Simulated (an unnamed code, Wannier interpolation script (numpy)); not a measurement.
# Spin Hall response of ZrPt3

Aim: the intrinsic spin Hall conductivity of ZrPt3 and its change with filling.

Main program and level: unnamed code; PBE, plane waves, spinors with spin–orbit coupling; Wannier interpolation.

### 1. The structure

The structure is cubic, space group Pm-3m (No. 221). Conventional cell: a = 3.990 Å, b = 3.990 Å, c = 3.990 Å, α = 90.00°, β = 90.00°, γ = 90.00°. Nearest to Zr lie 12 Pt at 2.82 Å. Nearest to Pt lie 4 Zr at 2.82 Å and 8 Pt at 2.82 Å. Farther neighbours are not listed.

The cell is taken from the Crystallography Open Database. 

### 2. Self-consistent run

A spin Hall current needs spin–orbit coupling here, so the states are spinors from the start. The run fixes the density and the energy scale for the windows of the Wannier step. A path through the zone is solved too, as a test for the model.

The input, input.yaml:

```yaml
crystal:
  lattice:
    - [3.99, 0.0, 0.0]
    - [0.0, 3.99, 0.0]
    - [0.0, 0.0, 3.99]
  atoms:
    - { symbol: Zr, position: [0.0, 0.0, 0.0] }
    - { symbol: Pt, position: [0.0, 0.5, 0.5] }
    - { symbol: Pt, position: [0.5, 0.0, 0.5] }
    - { symbol: Pt, position: [0.5, 0.5, 0.0] }
kpoints:
  mp_grid: { grid: [4, 4, 4] }
  band_path:
    path:
      - [0.0, 0.0, 0.0]
      - [0.0, 0.5, 0.0]
      - [0.5, 0.5, 0.0]
      - [0.0, 0.0, 0.0]
      - [0.5, 0.5, 0.5]
      - [0.0, 0.5, 0.0]
    npoints: 15
scf:
  occupations: { method: fermi_dirac, width: 0.05 }
  n_extra_bands: 40
  max_iter: 120
hamiltonian:
  xc: pbe
magnetization:
  noncollinear: true
  spin_orbit: true
output:
  write_bands: true
  eigenvalues: true
checkpoint:
  write: ck
```

On the command line:

```sh
$ dft run input.yaml --threads 4 --pin off --max-ram 9216MiB --backend cpu --events-out ev --progress --plain --runs-dir out
```

Numbers of over 12 decimals in the logs are rounded to 6 here.

What it wrote:

```text
scf.n_extra_bands = 40 over 66 filled bands (N_el = 66.0): the run solves 106 bands
Engine: dft, x86_64-unknown-linux-gnu
Pseudopotentials: kind: paw_fr
Pseudopotential: Zr, paw_fr, valence charge 12, recommended cutoff 420 eV (normal), Zr.paw#standard-fr
Pseudopotential: Pt, paw_fr, valence charge 18, recommended cutoff 420 eV (normal), Pt.paw#standard-fr
Functional definition: PBE
  parameter kappa = 0.804
  parameter beta = 0.066725
  exchange = pbe_x(kappa = kappa, mu = beta*pi^2/3)
  correlation = pbe_c(beta = beta)
non-collinear run that drives no moment, with spin-orbit: no starting moment large enough to seed its density (crystal.atoms[].spin), no starting occupations that ask for one, no magnetisation constraint and no magnetic field, so the semilocal B_xc is pinned to zero
Crystal: 4 atoms, lattice volume = 63.521 Å³
Basis set: ecut = 420 eV, 1237 PW (Γ)
Bands: 106, of which v1, the nominal top of the filled ones, is band 66 counted from 1 (65 counted from 0)
Symmetry: 48 space group operations + 48 with time reversal
Magnetic group: BNS 221.93 (UNI 1595), of the structure as read, at distance tolerance 4.0e-5 Å
k-points: 10 of 64
Projection manifold: j_resolved (fully-relativistic pseudo-atomic orbitals)
Non-local potential: Zr, projectors of the file, l = 0: 3, l = 1: 4, l = 2: 4, l = 3: 4
Non-local potential: Pt, projectors of the file, l = 0: 3, l = 1: 4, l = 2: 4, l = 3: 2
PAW form: soft (Blöchl's): semilocal exchange-correlation on the pseudo side does not see the compensation charge
PAW one-centre angular grid: Zr, 590 points (default); XC on 64 Gauss nodes
PAW one-centre angular grid: Pt, 590 points (default); XC on 64 Gauss nodes
Initial density: superposition of atomic densities (chi_scale 0.1, normalization cell, long waves kept (reshape's long-wave potential 0.00 eV rms))
Initial wavefunctions: pseudopotential atomic-orbital guess
Functional: x = pbe(κ = 0.804, μ = 0.219515), c = pbe(β = 0.066725)
SCF iter   1: F=—  HF=-41870.253134 eV  |F-HF|=—  |Δ(HF+E_count)|=         —  Δρ=2.41e-1  dr2=7.69e1  dr2_m=0.00e0 (ungated)  ethr=3.10e-3  |M|=0.00e0 ∫|m|=0.00e0 μB  |m|>n=0.0e0 m-floor=0.0e0 τ_xc=0.0e0  β_m=0.30  ⟨swp⟩=5.1  Hψ=2070  notcnv=0  defer=206
preconditioner: auto → Resta (q_TF=auto, 2.746 Å⁻¹)  ε∞=5.4  [insulator: Δε(μ)=0.162 eV  Ē_g=13.022 eV  σ=0.050 eV  W_gap=0.67  n_scr=26 (ndim 8)  ℏωp=27.2 eV  f_vac=0.000  D(μ)=2.39/eV (n_scr^D=18)  ε∞_Penn≈5.4]
spin=Noncollinear: Resta preconditioning applied to the charge; magnetization (m_x, m_y, m_z) channels mix plain (no charge-response kernel on spin).
SCF iter   2: F=—  HF=-41861.693599 eV  |F-HF|=—  |Δ(HF+E_count)|=    8.56e0  Δρ=3.71e-2  dr2=7.25e-1  dr2_m=0.00e0 (ungated)  ethr=3.10e-3  |M|=0.00e0 ∫|m|=0.00e0 μB  |m|>n=0.0e0 m-floor=0.0e0 τ_xc=0.0e0  β_m=0.30  ⟨swp⟩=2.9  Hψ=995  notcnv=0  defer=268
SCF iter   3: F=—  HF=-41861.628934 eV  |F-HF|=—  |Δ(HF+E_count)|=   6.47e-2  Δρ=2.68e-2  dr2=3.70e-1  dr2_m=0.00e0 (ungated)  ethr=1.10e-3  |M|=0.00e0 ∫|m|=0.00e0 μB  |m|>n=0.0e0 m-floor=0.0e0 τ_xc=0.0e0  β_m=0.65  ⟨swp⟩=2.1  Hψ=660  notcnv=0  defer=282
SCF iter   4: F=—  HF=-41861.575745 eV  |F-HF|=—  |Δ(HF+E_count)|=   5.32e-2  Δρ=3.78e-3  dr2=5.90e-3  dr2_m=0.00e0 (ungated)  ethr=5.61e-4  |M|=0.00e0 ∫|m|=0.00e0 μB  |m|>n=0.0e0 m-floor=0.0e0 τ_xc=0.0e0  β_m=0.79  ⟨swp⟩=2.0  Hψ=723  notcnv=0  defer=290
SCF iter   5: F=—  HF=-41861.575688 eV  |F-HF|=—  |Δ(HF+E_count)|=   5.66e-5  Δρ=7.75e-4  dr2=4.41e-4  dr2_m=0.00e0 (ungated)  ethr=8.94e-6  |M|=0.00e0 ∫|m|=0.00e0 μB  |m|>n=0.0e0 m-floor=0.0e0 τ_xc=0.0e0  β_m=0.89  ⟨swp⟩=2.4  Hψ=654  notcnv=0  defer=290
SCF iter   6: F=—  HF=-41861.575706 eV  |F-HF|=—  |Δ(HF+E_count)|=   1.81e-5  Δρ=2.13e-4  dr2=6.53e-5  dr2_m=0.00e0 (ungated)  ethr=6.68e-7  |M|=0.00e0 ∫|m|=0.00e0 μB  |m|>n=0.0e0 m-floor=0.0e0 τ_xc=0.0e0  β_m=0.94  ⟨swp⟩=1.6  Hψ=464  notcnv=0  defer=290
SCF iter   7: F=—  HF=-41861.575683 eV  |F-HF|=—  |Δ(HF+E_count)|=   2.36e-5  Δρ=7.67e-5  dr2=9.15e-6  dr2_m=0.00e0 (ungated)  ethr=9.89e-8  |M|=0.00e0 ∫|m|=0.00e0 μB  |m|>n=0.0e0 m-floor=0.0e0 τ_xc=0.0e0  β_m=0.97  ⟨swp⟩=1.2  Hψ=475  notcnv=0  defer=290
SCF iter   8: F=—  HF=-41861.575681 eV  |F-HF|=—  |Δ(HF+E_count)|=   1.80e-6  Δρ=1.23e-5  dr2=2.39e-7  dr2_m=0.00e0 (ungated)  ethr=1.39e-8  |M|=0.00e0 ∫|m|=0.00e0 μB  |m|>n=0.0e0 m-floor=0.0e0 τ_xc=0.0e0  β_m=0.99  ⟨swp⟩=1.8  Hψ=474  notcnv=0  defer=290
SCF iter   9: F=-41861.575681 eV  HF=-41861.575681 eV  |F-HF|=4.13e-9  |Δ(HF+E_count)|=   4.92e-8  Δρ=1.94e-6  dr2=4.80e-9  dr2_m=0.00e0 (ungated)  ethr=1.52e-10  |M|=0.00e0 ∫|m|=0.00e0 μB  |m|>n=0.0e0 m-floor=0.0e0 τ_xc=0.0e0  ⟨swp⟩=8.1  Hψ=2130  notcnv=0
SCF 1 converged in 9 iterations: F = -41861.575681 eV  dr2 = 4.80e-9
  greatest PAW one-centre occupation: 1.000 electrons in one spin orbital (limit 2), on the Pt atom at site 3 (counted from 0), in its partial waves of l = 0
NSCF: frozen V_eff on 76 k-points
SCF converged after 9 iterations
Magnetization: |M| = 0.0000 μB,  M = (+0.0000, +0.0000, +0.0000) μB
Absolute magnetization: 0.0000 μB (∫|m|)
  site 0: m = (+0.0000, +0.0000, +0.0000) μB, |m| = 0.0000 μB  (R = 1.16 Å)
  site 1: m = (+0.0000, +0.0000, +0.0000) μB, |m| = 0.0000 μB  (R = 1.16 Å)
  site 2: m = (+0.0000, +0.0000, +0.0000) μB, |m| = 0.0000 μB  (R = 1.16 Å)
  site 3: m = (+0.0000, +0.0000, +0.0000) μB, |m| = 0.0000 μB  (R = 1.16 Å)
Free energy (F): -41861.575681 eV
Harris-Foulkes:  -41861.575681 eV  (|F-HF|=4.13e-9)
Internal energy: -41861.573500 eV  (E = F + TS)
E sigma→0 (E₀):  -41861.574590 eV
Entropy (-TS):   -0.002181 eV (-0.545 meV/atom)
Fermi energy:    22.618955 eV
--- Per-component energies (eV) ---
  E_band       = -487.081202
  E_kinetic    = 2253.818029
  E_local      = -5232.590820  (includes V_loc(G=0)·N_el)
  E_nonlocal   = 639.130783
  E_hartree    = 1945.413824
  E_xc         = -952.938684
  E_vxc        = -1107.505462  (∫ρ·V_xc dr)
  E_paw        = -31395.003846  (= ΣΔE_a)
  E_vpaw       = -930.765170  (= ΣTr[D̂ρ^β])
  E_aug_tail   = 0.000511  (compensation charges beyond the density's cutoff)
  E_ewald      = -9119.403297
  E_smearing   = -0.002181  (= −TS)
  E_closure    = -0.000000  (closes the sum)
  Σ components = -41861.575681   (vs F -41861.575681, Δ=0.00e0)
--- Band table (eV; the first three rows and the last of 10) ---
  k-point 0: bands = [... 62 lower, 22.4576, 22.4576, 23.8993, 23.8993, 23.8993, 23.8993, 24.6530, 24.6530, ... 36 higher]
  k-point 1: bands = [... 62 lower, 21.3641, 21.3641, 22.3759, 22.3759, 23.8436, 23.8436, 23.8776, 23.8776, ... 36 higher]
  k-point 2: bands = [... 62 lower, 21.1909, 21.1909, 22.3669, 22.3669, 22.8212, 22.8212, 22.8245, 22.8245, ... 36 higher]
  k-point 9: bands = [... 62 lower, 22.0715, 22.0715, 22.1313, 22.1313, 22.1313, 22.1313, 22.7755, 22.7755, ... 36 higher]
```

Wall time 14 s (4 threads of Intel Xeon 6975P-C (Granite Rapids), shared host); peak memory 1 GiB; 54 s of CPU time.

Numbers from this step:

| Quantity | Value |
| --- | --- |
| Fermi energy | 22.62 eV |

The run, held to time reversal, converged; its Fermi energy lies at 22.62 eV on this program's zero.

### 3. Wannier functions

Hall sums need up to millions of k-points, far too many to solve directly. Wannier functions carry the Hamiltonian from a coarse mesh to any point. States in the frozen window are kept exactly on the mesh, and the wide outer window gives the s and p orbitals states to project on.

Trial orbitals: Zr 5s, Zr 5p, Zr 4d, Pt 6s, Pt 6p and Pt 5d (72 spinor functions). The windows are counted from the Fermi energy of the run before: outer to 39.4 eV above it, frozen to 2.0 eV.

input.yaml, the sections that differ from step 2:

```yaml
kpoints:
  mp_grid: { grid: [4, 4, 4] }
checkpoint:
  read: ck
output:
  wannier:
    kmesh: [3, 3, 3]
    projections:
      - { species: Zr, l: s, shell: 5 }
      - { species: Zr, l: p, shell: 5 }
      - { species: Zr, l: d, shell: 4 }
      - { species: Pt, l: s, shell: 6 }
      - { species: Pt, l: p, shell: 6 }
      - { species: Pt, l: d, shell: 5 }
    seedname: w
    disentanglement: { window: [12.59, 62.0], frozen_window: [12.59, 24.62] }
# crystal, scf, hamiltonian, magnetization: as in step 2
```

What it wrote:

```text
Zr: the file doesn't list 5p, so it is added from the neutral free atom; the dataset's partial waves leave at most 3.6e-4 of an orbital's norm unspanned inside its sphere
Pt: the file doesn't list 6p, so it is added from the neutral free atom; the dataset's partial waves leave at most 1.5e-2 of an orbital's norm unspanned inside its sphere
[...]
Crystal: 4 atoms, lattice volume = 63.521 Å³
Basis set: ecut = 420 eV, 1237 PW (Γ)
Bands: 106, of which v1, the nominal top of the filled ones, is band 66 counted from 1 (65 counted from 0)
Symmetry: 48 space group operations + 48 with time reversal
[...]
k-points: 10 of 64
Projection manifold: j_resolved (fully-relativistic pseudo-atomic orbitals)
[...]
Stability of the state it starts from, as read at its close in the noncollinear treatment: not read negative (Ritz values of 1 − χ₀K, real part plus size of imaginary part, from 0.95 to 1.1, by its mixing steps under the symmetry group of the SCF that read it)
[...]
iter 1 solved again at ethr=1.37e-6 eV; its pass at ethr=3.10e-3 eV (dr2=9.07e-4 eV) is discarded
SCF iter   1: F=—  HF=-41861.575681 eV  |F-HF|=—  |Δ(HF+E_count)|=         —  Δρ=2.26e-6  dr2=4.99e-9  dr2_m=0.00e0 (ungated)  ethr=1.37e-6  |M|=0.00e0 ∫|m|=0.00e0 μB  |m|>n=0.0e0 m-floor=0.0e0 τ_xc=0.0e0  β_m=0.30  ⟨swp⟩=3.8  Hψ=3502  notcnv=0
eigensolver tolerance schedule: the retry pair's looser diagonalisation over-reported the residual by 181735.04 of it (diagonalisation noise at an unbounded share of the residual, at the tolerance the schedule requests for it); recorded, not acted on — ethr = c·dr2/N_el stays at c = 1.0e-1
[...]
SCF iter   2: F=—  HF=-41861.575681 eV  |F-HF|=—  |Δ(HF+E_count)|=   1.40e-7  Δρ=8.12e-7  dr2=4.27e-10  dr2_m=0.00e0 (ungated)  ethr=7.56e-12  |M|=0.00e0 ∫|m|=0.00e0 μB  |m|>n=0.0e0 m-floor=0.0e0 τ_xc=0.0e0  β_m=0.34  ⟨swp⟩=6.6  Hψ=1968  notcnv=0
SCF iter   3: F=-41861.575681 eV  HF=-41861.575681 eV  |F-HF|=1.46e-11  |Δ(HF+E_count)|=  3.64e-11  Δρ=5.02e-7  dr2=8.70e-11  dr2_m=0.00e0 (ungated)  ethr=1.00e-12  |M|=0.00e0 ∫|m|=0.00e0 μB  |m|>n=0.0e0 m-floor=0.0e0 τ_xc=0.0e0  ⟨swp⟩=1.0  Hψ=1105  notcnv=0
SCF 1 converged in 3 iterations: F = -41861.575681 eV  dr2 = 8.70e-11
[...]
NSCF: frozen V_eff on 6 k-points
the Wannier pass solved 6 of the 27 points of its mesh, and has the states at the others by symmetry: states obtained by the crystal's operations at points that were solved too leave a residual of 6.11e-13 eV (read by the count's bands and the next), within 5.56e-6 eV
[...]
SCF converged after 3 iterations
Magnetization: |M| = 0.0000 μB,  M = (+0.0000, +0.0000, +0.0000) μB
Absolute magnetization: 0.0000 μB (∫|m|)
  site 0: m = (+0.0000, +0.0000, +0.0000) μB, |m| = 0.0000 μB  (R = 1.16 Å)
  site 1: m = (+0.0000, +0.0000, +0.0000) μB, |m| = 0.0000 μB  (R = 1.16 Å)
  site 2: m = (+0.0000, +0.0000, +0.0000) μB, |m| = 0.0000 μB  (R = 1.16 Å)
  site 3: m = (+0.0000, +0.0000, +0.0000) μB, |m| = 0.0000 μB  (R = 1.16 Å)
Free energy (F): -41861.575681 eV
[...]
Internal energy: -41861.573500 eV  (E = F + TS)
E sigma→0 (E₀):  -41861.574591 eV
Entropy (-TS):   -0.002181 eV (-0.545 meV/atom)
Fermi energy:    22.618951 eV
[...]
--- Band table (eV; the first three rows and the last of 10) ---
  k-point 0: bands = [... 62 lower, 22.4576, 22.4576, 23.8993, 23.8993, 23.8993, 23.8993, 24.6530, 24.6530, ... 36 higher]
  k-point 1: bands = [... 62 lower, 21.3640, 21.3640, 22.3759, 22.3759, 23.8436, 23.8436, 23.8776, 23.8776, ... 36 higher]
  k-point 2: bands = [... 62 lower, 21.1909, 21.1909, 22.3669, 22.3669, 22.8212, 22.8212, 22.8245, 22.8245, ... 36 higher]
  k-point 9: bands = [... 62 lower, 22.0715, 22.0715, 22.1313, 22.1313, 22.1313, 22.1313, 22.7755, 22.7755, ... 36 higher]
```

The job ended after 20 s (4 threads; peak memory 1.7 GiB).

The run wrote the overlaps, projections and energies for the next step.

### 4. Interpolation on dense meshes

Now the model is summed over the zone. Several meshes show the convergence; the finer ones use the symmetry of the state to skip equivalent points.

A script picks the subspace from the projections, lowers the spread by a short descent, and takes spin and orbital operators from the orthonormalised projections. Pairs of states closer than 0.02 eV are damped in the spin and orbital sums (the key broadening serves the optics alone). Meshes are rounded to multiples of the Wannier mesh, and the results are averaged over the point group, which imposes its zeros and equalities. The tops of the windows are set anew from the energies on the Wannier mesh. 

The input, berry.in:

```
seed = w
model = projections
fermi_energy = 22.61896
temperature = 300
threads = 4
electrons = 34
meshes = 15 15 15  36 36 36  51 51 51
reduce_mesh = true
outer_window = 12.59 61.93
frozen_window = 12.59 24.62
subspace_iterations = 15
spread_steps = 150
start = atomic
broadening = 0.05
bands_file = bands.tsv
path = 0 0 0  0 0.5 0  0.5 0.5 0  0 0 0  0.5 0.5 0.5  0 0.5 0
check_window = 1.5
```

On the command line:

```sh
$ python berry.py berry.in
```

What it wrote:

```text
Wannier interpolation of Berry-phase quantities

 bands 178, functions 72, k-points 27 (3 3 3), neighbours 6
 states in the outer window: 136 to 142; frozen: 36 to 42
 subspace: Omega_I = 60.3844 A^2 after 15 iterations; least singular value of the projections 5.91e-02; spread descent 150 steps; share on the trial orbitals 0.9858
 total spread 74.4071 A^2
   n      centre (A)                     spread (A^2)
   1   -0.0001   -0.8962   -0.0001     1.2653
   2    0.0005    0.8959    0.0000     1.2658
   3    0.0000    0.0001    0.8960     1.2643
   4   -0.0002    0.0002   -0.8959     1.2633
   5    0.8963    0.0000    0.0000     1.2640
   6   -0.8960    0.0005   -0.0001     1.2631
[...]
sums are averaged over 96 operations of the point group (48 with time reversal)
 Fermi level of the model for 34 electrons at 300 K: 22.9299 eV (+311 meV from the typed one)

 bands on the path within 1.5 eV of the Fermi level: miss against the run's own, r.m.s. 51.3 meV, largest 310 meV (1482 levels)
 model ready after 30 s

 anomalous Hall conductivity at the Fermi level (S/cm)
   mesh            T = 0: yz          zx          xy    |  T: yz          zx          xy       seconds   points summed
   15   15   15          0.0         0.0         0.0  |         0.0         0.0         0.0      16.6      3375
   36   36   36          0.0         0.0         0.0  |         0.0         0.0         0.0       8.5      2268
   51   51   51          0.0         0.0         0.0  |         0.0         0.0         0.0      15.6      4455
 mesh 15 15 15: spin Hall z:xy x:yz y:zx       2.3       2.3       2.3; orbital     966.8     966.8     966.8; Nernst   0.000   0.000   0.000
 mesh 36 36 36: spin Hall z:xy x:yz y:zx       2.5       2.5       2.5; orbital     990.2     990.2     990.2; Nernst   0.000   0.000   0.000
 mesh 51 51 51: spin Hall z:xy x:yz y:zx       2.1       2.1       2.1; orbital     987.9     987.9     987.9; Nernst   0.000   0.000   0.000
 largest part removed by the averaging on the shifted mesh 15 15 15 (noise of model and mesh): ahc 1, shc 6, ohc 50

 at the Fermi level, T = 300 K: states below 34.000, density of states 0.490 /eV a cell
[...]
plasma energies xx yy zz (eV):    2.236    2.236    2.236
[...]
spin Hall conductivity ((hbar/e) S/cm); rows current, columns field
   x         0.0        0.0        0.0
             0.0        0.0        2.1
             0.0       -2.1        0.0
   y         0.0        0.0       -2.1
             0.0        0.0        0.0
             2.1        0.0        0.0
   z         0.0        2.1        0.0
            -2.1        0.0        0.0
             0.0        0.0        0.0
 orbital (atom-centred) Hall conductivity ((hbar/e) S/cm); rows current, columns field
   x         0.0        0.0        0.0
             0.0        0.0      987.9
             0.0     -987.9        0.0
   y         0.0        0.0     -987.9
             0.0        0.0        0.0
           987.9        0.0        0.0
   z         0.0      987.9        0.0
          -987.9        0.0        0.0
             0.0        0.0        0.0
[...]
done after 71 s
```

The job ended after 71 s (4 threads; peak memory 0.77 GiB; 3.5 min of CPU time).

The model misses the run's bands near the Fermi energy by more than 50 meV r.m.s. or 400 meV, so its sums are not taken as properties.

Numbers from this step:

- least singular value of the projections: 0.05908
- miss along the path near the Fermi energy, r.m.s.: 0.05135 eV
- miss along the path near the Fermi energy, largest: 0.3101 eV

### 5. Results

```
Hall conductivities : none obtained
```

No Hall value is taken from this chain: the model missed its limits, as told above.

[Logs and program files are shortened in this print: banners, set-up blocks, solver, clock and traceback lines can be left out without a mark of their own.]

[Logs are printed without paths, hosts, clocks, repeated set-up lines and the standing remarks that a program may print on its own settings, such as how far it seeks lower states.]

[Hosts, paths, dates, database ids (printed as entryN), source tags and the programs' standing remarks are cut or masked in the printed files.]

[Where a cell is said to come from a database of computed structures, the database is the Materials Project.]

[Lattice constants of own cells that a recipe calls measured were typed without a cited source.]
